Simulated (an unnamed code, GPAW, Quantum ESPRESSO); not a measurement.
# Angle-resolved view of monolayer LiC12, part 2 of 9

Wanted: the bands by layer, the work function or ionisation potential, and valence spectra of monolayer LiC12.

unnamed code, Quantum ESPRESSO 7.5 and GPAW 26.7.0; DFT, LDA, plane-wave PAW, default files, scalar-relativistic (the session's first sound run).

So far. Step 2 (The crystal that the slab is cut from): At this lattice the functional leaves a pressure of -4.3 GPa, which narrows the bands against the functional's own equilibrium. At the Fermi level the DOS is 1.84 states/eV a cell, and on the broadened curves C 2p holds 95 % of the total there.

**3. Relaxation**

System of this step: LiC12. The cell holds 13 atoms: 12 C and 1 Li. Cell: a = 4.279 Å, b = 4.279 Å, c = 18.717 Å, α = 90.0°, β = 90.0°, γ = 120.0°. It derives from LiC12. How the cell was made: sheets cut from a layered crystal; 1 sheet. Regions: L1, 6 atoms (6 C); L2, 1 atom (1 Li); L3, 6 atoms (6 C). Vacuum lies along c.

Levels and vacuum steps follow bond lengths, so the atoms are relaxed first. A dispersion term is on. Its parameters are those fitted for PBE, a rough choice beside LDA, which binds strongly by itself.

input.yaml reads:

```yaml
crystal:
  lattice:
    - [4.27913611, 0.0, 0.0]
    - [-2.139568055, 3.705840578, 0.0]
    - [0.0, 0.0, 18.7168473613]
  atoms:
    - { symbol: C, position: [1.0, 0.33318053, 0.599291491] }
    - { symbol: C, position: [0.33318053, 0.0, 0.599291491] }
    - { symbol: C, position: [0.66681947, 0.66681947, 0.599291491] }
    - { symbol: C, position: [1.0, 0.66681947, 0.599291491] }
    - { symbol: C, position: [0.66681947, 0.0, 0.599291491] }
    - { symbol: C, position: [0.33318053, 0.33318053, 0.599291491] }
    - { symbol: Li, position: [0.0, 0.0, 0.5] }
    - { symbol: C, position: [1.0, 0.66681947, 0.400708509] }
    - { symbol: C, position: [0.66681947, 0.0, 0.400708509] }
    - { symbol: C, position: [0.33318053, 0.33318053, 0.400708509] }
    - { symbol: C, position: [1.0, 0.33318053, 0.400708509] }
    - { symbol: C, position: [0.33318053, 0.0, 0.400708509] }
    - { symbol: C, position: [0.66681947, 0.66681947, 0.400708509] }
kpoints:
  mp_grid: { grid: [12, 12, 1] }
scf:
  occupations: { method: fermi_dirac, width: 0.05 }
  n_extra_bands: 11
hamiltonian:
  xc: lda
  pseudopotentials: { kind: paw }
  dispersion: d3bj
output:
  forces: true
  write_potential: true
  volumetric_format: []
relax:
  f_tol: 0.03
  max_steps: 45
  cell: { fix: [c, alpha, beta] }
```

The run is started by

```sh
> dft run input.yaml --threads 4 --pin off --max-ram 12288MiB --backend cpu --events-out ev --progress --plain --runs-dir out
```

Numbers of over 12 decimals in the logs are rounded to 6 here.

What it wrote:

```text
Warning: the engine holds no damping parameters fitted to this dispersion correction and functional, so the run takes those fitted to pbe (hamiltonian.dispersion, under Limitations)
[...]
Crystal: 13 atoms, lattice volume = 296.808 Å³
Basis set: ecut = 420 eV, 5793 PW (Γ)
Bands: 37, of which v1, the nominal top of the filled ones, is band 26 counted from 1 (25 counted from 0)
Symmetry: 24 space group operations
[...]
k-points: 19 of 144
[...]
SCF iter   1: F=—  HF=-3119.075986 eV  |F-HF|=—  |Δ(HF+E_count)|=         —  Δρ=4.33e-3  dr2=3.53e-2  ethr=1.77e-3  ⟨swp⟩=15.6  Hψ=5407  notcnv=0  defer=22
[...]
SCF iter   6: F=-3119.065220 eV  HF=-3119.065220 eV  |F-HF|=4.98e-10  |Δ(HF+E_count)|=   2.86e-7  Δρ=2.60e-6  dr2=3.58e-8  ethr=1.96e-10  ⟨swp⟩=10.1  Hψ=4950  notcnv=0
SCF 1 converged in 6 iterations: F = -3119.065220 eV  dr2 = 3.58e-8
[...]
relax step   1: F+E_penalty+E_count = -3119.06522039 eV  Δ(F+E_penalty+E_count) = +0.000e0 eV  max|allowed force component| = 7.038e-2 eV/Å  Δτ_max = 0.0000 Å  P = -2.187 GPa  Ω = 296.808 Å³  fix = [c, alpha, beta]  reactions: c -0.882 GPa  (6 SCF iters, dr2 threshold 1.00e-7 eV, accepted)
Crystal: 13 atoms, lattice volume = 294.411 Å³
Basis set: ecut = 420 eV, 5757 PW (Γ)
[...]
iter 1 solved again at ethr=6.82e-4 eV; its pass at ethr=3.10e-3 eV (dr2=3.48e-1 eV) is discarded
[...]
SCF iter   5: F=-3119.132055 eV  HF=-3119.132055 eV  |F-HF|=2.95e-7  |Δ(HF+E_count)|=   3.85e-6  Δρ=8.82e-6  dr2=1.61e-7  ethr=2.55e-9  ⟨swp⟩=11.0  Hψ=5401  notcnv=0
SCF 2 converged in 5 iterations: F = -3119.132055 eV  dr2 = 1.61e-7
relax step   2: F+E_penalty+E_count = -3119.13205536 eV  Δ(F+E_penalty+E_count) = -6.683e-2 eV  max|allowed force component| = 4.066e-2 eV/Å  Δτ_max = 0.0499 Å  P = -0.876 GPa  Ω = 294.411 Å³  energy of the carried Pulay correction = +3.881e-3 eV  fix = [c, alpha, beta]  reactions: c -0.508 GPa  (5 SCF iters, dr2 threshold 1.30e-6 eV, accepted)
Crystal: 13 atoms, lattice volume = 293.032 Å³
Basis set: ecut = 420 eV, 5697 PW (Γ)
[...]
SCF iter   5: F=-3119.150891 eV  HF=-3119.150891 eV  |F-HF|=1.71e-8  |Δ(HF+E_count)|=   1.53e-5  Δρ=1.27e-5  dr2=5.82e-7  ethr=2.55e-9  ⟨swp⟩=11.2  Hψ=5533  notcnv=0
SCF 3 converged in 5 iterations: F = -3119.150891 eV  dr2 = 5.82e-7
relax step   3: F+E_penalty+E_count = -3119.15089062 eV  Δ(F+E_penalty+E_count) = -1.884e-2 eV  max|allowed force component| = 1.391e-2 eV/Å  Δτ_max = 0.0691 Å  P = +0.041 GPa  Ω = 293.032 Å³  energy of the carried Pulay correction = +6.126e-3 eV  fix = [c, alpha, beta]  reactions: c +0.136 GPa  (5 SCF iters, dr2 threshold 1.30e-6 eV, accepted)
[...]
relax step   4: F+E_penalty+E_count = -3119.14560464 eV  Δ(F+E_penalty+E_count) = +5.286e-3 eV  max|allowed force component| = 1.401e-2 eV/Å  Δτ_max = 0.0000 Å  P = +0.016 GPa  Ω = 293.032 Å³  fix = [c, alpha, beta]  reactions: c +0.169 GPa  stress off target by 6.07e-2 GPa on what of the cell is left free  SCF on the basis re-selected at this cell (its energy is not comparable with the rows above)  (5 SCF iters)
[...]
relax step   5: F+E_penalty+E_count = -3119.14711728 eV  Δ(F+E_penalty+E_count) = -1.513e-3 eV  max|allowed force component| = 7.084e-3 eV/Å  Δτ_max = 0.0145 Å  P = +0.029 GPa  Ω = 292.918 Å³  energy of the carried Pulay correction = +1.688e-4 eV  fix = [c, alpha, beta]  reactions: c +0.024 GPa  (6 SCF iters, dr2 threshold 9.21e-9 eV, accepted)
[...]
SCF iter   1: F=—  HF=-3119.147176 eV  |F-HF|=—  |Δ(HF+E_count)|=         —  Δρ=1.42e-6  dr2=3.18e-9  ethr=1.05e-7  ⟨swp⟩=5.5  Hψ=8231  notcnv=0
eigensolver tolerance schedule: the retry pair's looser diagonalisation over-reported the residual by 16767.58 of it (diagonalisation noise at 1.30 of the residual, at the tolerance the schedule requests for it); recorded, not acted on — ethr = c·dr2/N_el stays at c = 1.0e-1
[...]
SCF iter   2: F=—  HF=-3119.147001 eV  |F-HF|=—  |Δ(HF+E_count)|=   1.75e-4  Δρ=6.52e-7  dr2=1.59e-9  ethr=6.23e-12  ⟨swp⟩=3.9  Hψ=1933  notcnv=0
SCF iter   3: F=-3119.147001 eV  HF=-3119.147001 eV  |F-HF|=8.19e-11  |Δ(HF+E_count)|=  3.77e-10  Δρ=1.57e-7  dr2=1.76e-11  ethr=1.00e-12  ⟨swp⟩=22.6  Hψ=5506  notcnv=0
SCF 6 converged in 3 iterations: F = -3119.147001 eV  dr2 = 1.76e-11
relax step   6: F+E_penalty+E_count = -3119.14700101 eV  Δ(F+E_penalty+E_count) = +1.163e-4 eV  max|allowed force component| = 7.136e-3 eV/Å  Δτ_max = 0.0000 Å  P = +0.029 GPa  Ω = 292.918 Å³  fix = [c, alpha, beta]  reactions: c +0.024 GPa  stress off target by 3.10e-2 GPa on what of the cell is left free  SCF on the basis re-selected at this cell (its energy is not comparable with the rows above)  (3 SCF iters)
[...]
WARN: The output density's exchange-correlation potential varies sharply where the density is thin. Do not read a vacuum level from v_tot or v_xc, or from such a field of the output density. On a cell that repeats whose density bears no net charge and no dipole along the vacuum's axis use v_es (v_loc + v_h of the components); under efield.dipole_correction with no amplitude use v_es + v_field, which holds any externa [...]
SCF converged after 3 iterations
Free energy (F): -3119.147001 eV
[...]
Internal energy: -3119.130935 eV  (E = F + TS)
E sigma→0 (E₀):  -3119.138968 eV
Entropy (-TS):   -0.016066 eV (-1.236 meV/atom)
Fermi energy:    0.784103 eV
[...]
--- Forces (eV/Å), atoms counted from 1 ---
  atom   1  C      0.00356796    -0.00617989     0.00137295
  atom   2  C     -0.00713593    -0.00000000     0.00137295
  atom   3  C      0.00356796     0.00617989     0.00137295
  atom   4  C     -0.00356796     0.00617989     0.00137295
  atom   5  C      0.00713593    -0.00000000     0.00137295
  atom   6  C     -0.00356796    -0.00617989     0.00137295
  atom   7  Li    -0.00000000    -0.00000000     0.00000000
  atom   8  C     -0.00356796     0.00617989    -0.00137295
  atom   9  C      0.00713593     0.00000000    -0.00137295
  atom  10  C     -0.00356796    -0.00617989    -0.00137295
  atom  11  C      0.00356796    -0.00617989    -0.00137295
  atom  12  C     -0.00713593    -0.00000000    -0.00137295
  atom  13  C      0.00356796     0.00617989    -0.00137295
  max |Σ_I F_I| component: 5.03e-17 eV/Å
--- Stress (GPa, compression-positive) ---
        0.030963      -0.000000       0.000000
       -0.000000       0.030963       0.000000
        0.000000       0.000000       0.024266
  P = ⅓ Tr σ = 0.0287 GPa (0.287 kbar)
--- Band table (eV; the first three rows and the last of 19) ---
  k-point 0: bands = [... 22 lower, -1.2094, -0.7076, -0.7076, -0.2559, -0.2559, -0.0604, -0.0604, 3.0584, ... 7 higher]
  k-point 1: bands = [... 22 lower, -1.7276, -1.0137, -0.8794, -0.2222, -0.0656, 0.5300, 0.6816, 3.1260, ... 7 higher]
  k-point 2: bands = [... 22 lower, -2.3120, -1.9551, -1.4676, 0.2493, 0.8864, 1.0002, 1.6237, 3.3267, ... 7 higher]
  k-point 18: bands = [... 22 lower, -5.0323, -4.7296, -4.7296, 4.0062, 4.0062, 4.3361, 4.7114, 4.7664, ... 7 higher]
--- Relaxed structure (4 steps of the walk, 4 accepted, 2 SCFs on fresh bases) ---
  F+E_penalty+E_count = -3119.14700101 eV   max|allowed force component| = 7.136e-3 eV/Å   (the final SCF, on the basis selected at the relaxed cell)
  cell:  # Å, volume = 292.9182 Å³
    - [4.251004, 0, 0]
    - [-2.125502, 3.681478, 0]
    - [0, 0, 18.7168473613]
  atoms:
    - { symbol: C, position: [1.0, 0.333347, 0.593712] }
    - { symbol: C, position: [0.333347, -5.209157823251822e-19, 0.593712] }
    - { symbol: C, position: [0.666653, 0.666653, 0.593712] }
    - { symbol: C, position: [1.000000, 0.666653, 0.593712] }
    - { symbol: C, position: [0.666653, -5.20915782325182e-19, 0.593712] }
    - { symbol: C, position: [0.333347, 0.333347, 0.593712] }
    - { symbol: Li, position: [0, 0, 0.500000] }
    - { symbol: C, position: [1.000000, 0.666653, 0.406288] }
    - { symbol: C, position: [0.666653, 5.22041035359742e-19, 0.406288] }
    - { symbol: C, position: [0.333347, 0.333347, 0.406288] }
    - { symbol: C, position: [1.0, 0.333347, 0.406288] }
    - { symbol: C, position: [0.333347, 5.220410353597417e-19, 0.406288] }
    - { symbol: C, position: [0.666653, 0.666653, 0.406288] }
```

Run time: 14 s. Hardware: 4 threads of Intel Xeon Platinum 8488C (Sapphire Rapids), shared host; peak memory 0.78 GiB.

Step by step:

| step | energy less that of the first step (eV) | largest force component (eV/Å) | pressure (GPa) | volume (Å³) |
| --- | --- | --- | --- | --- |
| 1 | 0.0000 | 0.0704 | -2.19 | 296.81 |
| 2 | -0.0668 | 0.0407 | -0.88 | 294.41 |
| 3 | -0.0857 | 0.0139 | 0.04 | 293.03 |
| 4* | -0.0804 | 0.0140 | 0.02 | 293.03 |
| 5 | -0.0819 | 0.0071 | 0.03 | 292.92 |
| 6* | -0.0818 | 0.0071 | 0.03 | 292.92 |

Relaxation steps marked * repeat the geometry before them on a plane-wave basis chosen anew for their cell, so energy and pressure can jump there.

Forces are held to the 24 operations that the run works with; a distortion that breaks them can't arise in this run.

```csv
cell as run,before,after,change
a (Å),4.279,4.251,-0.7 %
b (Å),4.279,4.251,-0.7 %
```

The atoms that moved most (Å, along periodic axes as changes of fractional coordinates times the final cell, across vacuum about the mean position):

| atom | dx | dy | dz | length |
| --- | --- | --- | --- | --- |
| C1 | 0.000 | 0.001 | -0.104 | 0.104 |
| C2 | 0.001 | 0.000 | -0.104 | 0.104 |
| C6 | 0.000 | 0.001 | -0.104 | 0.104 |
| C3 | 0.000 | -0.001 | -0.104 | 0.104 |
| C4 | 0.000 | -0.001 | -0.104 | 0.104 |
| C5 | -0.001 | 0.000 | -0.104 | 0.104 |
| C11 | 0.000 | 0.001 | 0.104 | 0.104 |
| C10 | 0.000 | 0.001 | 0.104 | 0.104 |

The relaxed structure:

```cif
data_structure
_symmetry_space_group_name_H-M 'P 1'
_symmetry_Int_Tables_number 1
_cell_length_a 4.2510
_cell_length_b 4.2510
_cell_length_c 18.7168
_cell_angle_alpha 90.000
_cell_angle_beta 90.000
_cell_angle_gamma 120.000
_cell_volume 292.92
loop_
_atom_site_label
_atom_site_type_symbol
_atom_site_fract_x
_atom_site_fract_y
_atom_site_fract_z
_atom_site_occupancy
C1 C 0.00000 0.33335 0.59371 1
C2 C 0.33335 0.00000 0.59371 1
C3 C 0.66665 0.66665 0.59371 1
C4 C 0.00000 0.66665 0.59371 1
C5 C 0.66665 0.00000 0.59371 1
C6 C 0.33335 0.33335 0.59371 1
Li7 Li 0.00000 0.00000 0.50000 1
C8 C 0.00000 0.66665 0.40629 1
C9 C 0.66665 0.00000 0.40629 1
C10 C 0.33335 0.33335 0.40629 1
C11 C 0.00000 0.33335 0.40629 1
C12 C 0.33335 0.00000 0.40629 1
C13 C 0.66665 0.66665 0.40629 1
```

Numbers from this step:

| Item | Value |
| --- | --- |
| free energy | -3119.1470 eV |
| energy at zero smearing | -3119.1390 eV |
| smearing term TS | 0.01607 eV |
| Fermi energy | 0.7841 eV |
| pressure | 0.02873 GPa |
| work function, upper face | 3.629 eV |
| work function, lower face | 3.629 eV |

The relaxation ends with a largest force component of 0.0071 eV/Å.

**4. Layer-resolved bands, DOS and potential**

The main run: bands along the zone's path, the projected DOS and the planar potential.

input.yaml reads:

```yaml
crystal:
  lattice:
    - [4.2510040613, 0.0, 0.0]
    - [-2.1255020306, 3.6814775087, 0.0]
    - [0.0, 0.0, 18.7168473613]
  atoms:
    - { symbol: C, position: [1.0, 0.3333469745, 0.5937115271] }
    - { symbol: C, position: [0.3333469745, 0.0, 0.5937115271] }
    - { symbol: C, position: [0.6666530255, 0.6666530255, 0.5937115271] }
    - { symbol: C, position: [1.0, 0.6666530255, 0.5937115271] }
    - { symbol: C, position: [0.6666530255, 0.0, 0.5937115271] }
    - { symbol: C, position: [0.3333469745, 0.3333469745, 0.5937115271] }
    - { symbol: Li, position: [0.0, 0.0, 0.5] }
    - { symbol: C, position: [1.0, 0.6666530255, 0.4062884729] }
    - { symbol: C, position: [0.6666530255, 0.0, 0.4062884729] }
    - { symbol: C, position: [0.3333469745, 0.3333469745, 0.4062884729] }
    - { symbol: C, position: [1.0, 0.3333469745, 0.4062884729] }
    - { symbol: C, position: [0.3333469745, 0.0, 0.4062884729] }
    - { symbol: C, position: [0.6666530255, 0.6666530255, 0.4062884729] }
kpoints:
  mp_grid: { grid: [12, 12, 1] }
scf:
  occupations: { method: fermi_dirac, width: 0.05 }
  n_extra_bands: 11
hamiltonian:
  xc: lda
  pseudopotentials: { kind: paw }
output:
  forces: true
  write_potential: true
  volumetric_format: []
  efg: { contact_densities: true }
  dos:
    projected: true
    de: 0.05
    e_range: [-30, 12]
    method: { smearing: { sigma: 0.15, scheme: gaussian } }
  eigenstates:
    kpoints:
      - [0.33333333, 0.33333333, 0.0]
      - [0.3125, 0.3125, 0.0]
      - [0.29166667, 0.29166667, 0.0]
      - [0.27083333, 0.27083333, 0.0]
      - [0.25, 0.25, 0.0]
      - [0.22916667, 0.22916667, 0.0]
      # [... 30 more points ...]
      - [0.375, 0.25, 0.0]
      - [0.35416667, 0.29166667, 0.0]
    e_range: [-8.0, 4.0]
    unfold:
      supercell_matrix: [[1, 0, 0], [0, 1, 0], [0, 0, 1]]
      layers:
        axis: 3
        edges: [0.192577, 0.429715, 0.467943, 0.532057, 0.570283, 0.807422]
```

What it wrote:

```text
[...]
Crystal: 13 atoms, lattice volume = 292.918 Å³
Basis set: ecut = 420 eV, 5697 PW (Γ)
Bands: 37, of which v1, the nominal top of the filled ones, is band 26 counted from 1 (25 counted from 0)
Symmetry: 24 space group operations
[...]
k-points: 19 of 144
[...]
SCF iter   1: F=—  HF=-3117.737499 eV  |F-HF|=—  |Δ(HF+E_count)|=         —  Δρ=4.39e-3  dr2=3.95e-2  ethr=1.77e-3  ⟨swp⟩=15.7  Hψ=5537  notcnv=0  defer=27
[...]
SCF iter   6: F=-3117.725183 eV  HF=-3117.725183 eV  |F-HF|=6.87e-9  |Δ(HF+E_count)|=   2.52e-7  Δρ=1.40e-6  dr2=7.35e-9  ethr=1.96e-10  ⟨swp⟩=28.4  Hψ=6956  notcnv=0
SCF 1 converged in 6 iterations: F = -3117.725183 eV  dr2 = 7.35e-9
[...]
NSCF: frozen V_eff on 38 k-points
[...]
SCF converged after 6 iterations
Free energy (F): -3117.725183 eV
[...]
Internal energy: -3117.709117 eV  (E = F + TS)
E sigma→0 (E₀):  -3117.717150 eV
Entropy (-TS):   -0.016066 eV (-1.236 meV/atom)
Fermi energy:    0.784096 eV
[...]
--- Forces (eV/Å), atoms counted from 1 ---
  atom   1  C      0.00491432    -0.00851186     0.04299922
  atom   2  C     -0.00982865     0.00000000     0.04299922
  atom   3  C      0.00491432     0.00851186     0.04299922
  atom   4  C     -0.00491432     0.00851186     0.04299922
  atom   5  C      0.00982865    -0.00000000     0.04299922
  atom   6  C     -0.00491432    -0.00851186     0.04299922
  atom   7  Li     0.00000000     0.00000000     0.00000000
  atom   8  C     -0.00491432     0.00851186    -0.04299922
  atom   9  C      0.00982865    -0.00000000    -0.04299922
  atom  10  C     -0.00491432    -0.00851186    -0.04299922
  atom  11  C      0.00491432    -0.00851186    -0.04299922
  atom  12  C     -0.00982865     0.00000000    -0.04299922
  atom  13  C      0.00491432     0.00851186    -0.04299922
  max |Σ_I F_I| component: 5.29e-17 eV/Å
[...]
atom   1  C  V_zz =    +1.829392   η = 0.0041   by run symmetry: allowed
            electrostatic potential = -405.831869 V   contact ρ = 850.302653 e/Å³
  atom   2  C  V_zz =    +1.829392   η = 0.0041   by run symmetry: allowed
            electrostatic potential = -405.831869 V   contact ρ = 850.302653 e/Å³
  atom   3  C  V_zz =    +1.829392   η = 0.0041   by run symmetry: allowed
            electrostatic potential = -405.831869 V   contact ρ = 850.302653 e/Å³
  atom   4  C  V_zz =    +1.829392   η = 0.0041   by run symmetry: allowed
            electrostatic potential = -405.831869 V   contact ρ = 850.302653 e/Å³
  atom   5  C  V_zz =    +1.829392   η = 0.0041   by run symmetry: allowed
            electrostatic potential = -405.831869 V   contact ρ = 850.302653 e/Å³
  atom   6  C  V_zz =    +1.829392   η = 0.0041   by run symmetry: allowed
            electrostatic potential = -405.831869 V   contact ρ = 850.302653 e/Å³
  atom   7  Li V_zz =    +0.137866   η = 0.0000   by run symmetry: allowed
            electrostatic potential = -159.196724 V   contact ρ = 91.257710 e/Å³
  atom   8  C  V_zz =    +1.829392   η = 0.0041   by run symmetry: allowed
            electrostatic potential = -405.831869 V   contact ρ = 850.302653 e/Å³
  atom   9  C  V_zz =    +1.829392   η = 0.0041   by run symmetry: allowed
            electrostatic potential = -405.831869 V   contact ρ = 850.302653 e/Å³
  atom  10  C  V_zz =    +1.829392   η = 0.0041   by run symmetry: allowed
            electrostatic potential = -405.831869 V   contact ρ = 850.302653 e/Å³
  atom  11  C  V_zz =    +1.829392   η = 0.0041   by run symmetry: allowed
            electrostatic potential = -405.831869 V   contact ρ = 850.302653 e/Å³
  atom  12  C  V_zz =    +1.829392   η = 0.0041   by run symmetry: allowed
            electrostatic potential = -405.831869 V   contact ρ = 850.302653 e/Å³
  atom  13  C  V_zz =    +1.829392   η = 0.0041   by run symmetry: allowed
            electrostatic potential = -405.831869 V   contact ρ = 850.302653 e/Å³
--- Band table (eV; the first three rows and the last of 19) ---
  k-point 0: bands = [... 22 lower, -1.2094, -0.7076, -0.7076, -0.2559, -0.2559, -0.0604, -0.0604, 3.0584, ... 7 higher]
  k-point 1: bands = [... 22 lower, -1.7277, -1.0137, -0.8794, -0.2222, -0.0656, 0.5300, 0.6816, 3.1259, ... 7 higher]
  k-point 2: bands = [... 22 lower, -2.3120, -1.9551, -1.4676, 0.2493, 0.8864, 1.0002, 1.6237, 3.3266, ... 7 higher]
  k-point 18: bands = [... 22 lower, -5.0323, -4.7296, -4.7296, 4.0062, 4.0062, 4.3361, 4.7114, 4.7663, ... 7 higher]
```

Wall time 8.1 s (4 threads); peak memory 0.76 GiB; 31 s of CPU time.

This step gave:

| Quantity | Value |
| --- | --- |
| free energy | -3117.7252 eV |
| energy at zero smearing | -3117.7171 eV |
| share of occupied states in no projected shell | 0.006 of the occupied states in the window |
| DOS at the Fermi level | 1.930 states/eV/cell |

A(k,E), total over k along the path and E. Zero: Fermi level.

Values in eV⁻¹, 12 rows by 16 columns, each cell a mean:
```
3.1 1.8 1.0 1.1 1.1 1.1 1.3 1.1 1.0 1.2 1.6 1.1 0.0 0.0 0.2 2.4
0.3 2.3 2.3 0.5 0.8 1.0 1.0 1.0 1.0 0.9 1.1 0.1 0.0 0.0 0.9 0.6
0.0 0.1 1.6 2.5 1.1 0.1 0.1 0.1 0.4 1.2 0.3 0.1 0.1 0.9 1.1 0.0
0.0 0.0 0.1 1.1 2.6 1.6 0.1 0.4 2.1 1.4 1.4 1.7 1.6 1.1 0.0 0.0
0.0 0.0 0.0 0.0 0.6 2.4 2.7 2.5 1.8 1.0 0.6 0.3 0.2 0.0 0.0 0.0
0.0 0.0 0.0 0.0 0.1 1.5 3.9 3.1 0.4 0.1 0.0 0.0 0.0 0.0 0.0 0.0
0.0 0.0 0.0 0.1 1.3 2.3 1.6 2.2 2.3 1.0 0.4 0.1 0.1 0.0 0.0 0.0
0.0 0.0 0.2 1.6 2.4 0.8 0.4 0.3 1.5 1.9 1.4 1.1 1.1 0.9 0.0 0.0
0.1 0.8 2.2 2.4 2.1 3.9 3.6 3.8 3.2 1.6 1.2 1.0 1.0 1.1 0.9 0.2
2.4 2.5 2.9 2.1 2.0 0.1 0.1 0.1 0.8 3.0 2.4 1.0 0.1 0.2 1.4 2.5
4.9 3.4 1.1 1.4 0.2 0.0 0.0 0.0 0.0 0.5 2.1 2.6 2.3 2.2 3.3 4.6
5.0 4.7 2.4 0.8 0.0 0.0 0.0 0.0 0.0 0.0 1.3 3.7 6.8 7.7 6.4 5.2
```
Columns: k along the path (Å⁻¹) from 0 to 2.33; rows upwards: E (eV) from -7.7 to 3.7.

A(k,E), top over k along the path and E. Zero: Fermi level.

Values in eV⁻¹, 12 rows by 16 columns, each cell a mean:
```
1.0 0.6 0.3 0.4 0.4 0.4 0.4 0.4 0.4 0.5 0.5 0.4 0.0 0.0 0.1 0.8
0.1 0.7 0.8 0.2 0.3 0.3 0.3 0.3 0.3 0.3 0.3 0.0 0.0 0.0 0.3 0.2
0.0 0.0 0.5 0.8 0.4 0.0 0.0 0.0 0.2 0.4 0.1 0.0 0.0 0.3 0.3 0.0
0.0 0.0 0.0 0.3 0.8 0.6 0.0 0.1 0.7 0.5 0.5 0.5 0.5 0.3 0.0 0.0
0.0 0.0 0.0 0.0 0.2 0.8 0.9 0.8 0.6 0.3 0.2 0.1 0.1 0.0 0.0 0.0
0.0 0.0 0.0 0.0 0.0 0.5 1.3 1.0 0.1 0.0 0.0 0.0 0.0 0.0 0.0 0.0
0.0 0.0 0.0 0.0 0.5 0.7 0.5 0.7 0.8 0.3 0.1 0.0 0.0 0.0 0.0 0.0
0.0 0.0 0.1 0.5 0.8 0.3 0.2 0.1 0.5 0.6 0.5 0.4 0.4 0.3 0.0 0.0
0.0 0.3 0.7 0.8 0.9 1.8 1.6 1.7 1.4 0.6 0.4 0.3 0.3 0.3 0.3 0.1
0.8 0.8 1.0 0.9 0.9 0.1 0.0 0.0 0.4 1.4 0.9 0.3 0.0 0.1 0.4 0.8
1.8 1.4 0.5 0.6 0.1 0.0 0.0 0.0 0.0 0.2 0.9 1.0 0.8 0.8 1.2 1.6
2.2 1.9 0.9 0.3 0.0 0.0 0.0 0.0 0.0 0.0 0.5 1.5 2.8 3.2 2.7 2.3
```
Columns: k along the path (Å⁻¹) from 0 to 2.33; rows upwards: E (eV) from -7.7 to 3.7.

(Part 2 of 9 ends here.)

[Logs are printed without paths, hosts, clocks, repeated set-up lines and the standing remarks that a program may print on its own settings, such as how far it seeks lower states.]

[Hosts, paths, dates, database ids (printed as entryN), source tags and the programs' standing remarks are cut or masked in the printed files.]

[Maps of the electrostatic potential energy from the unnamed code leave out the sawtooth potential of an applied field or a dipole correction, so their vacuum need not be flat; work functions include it.]
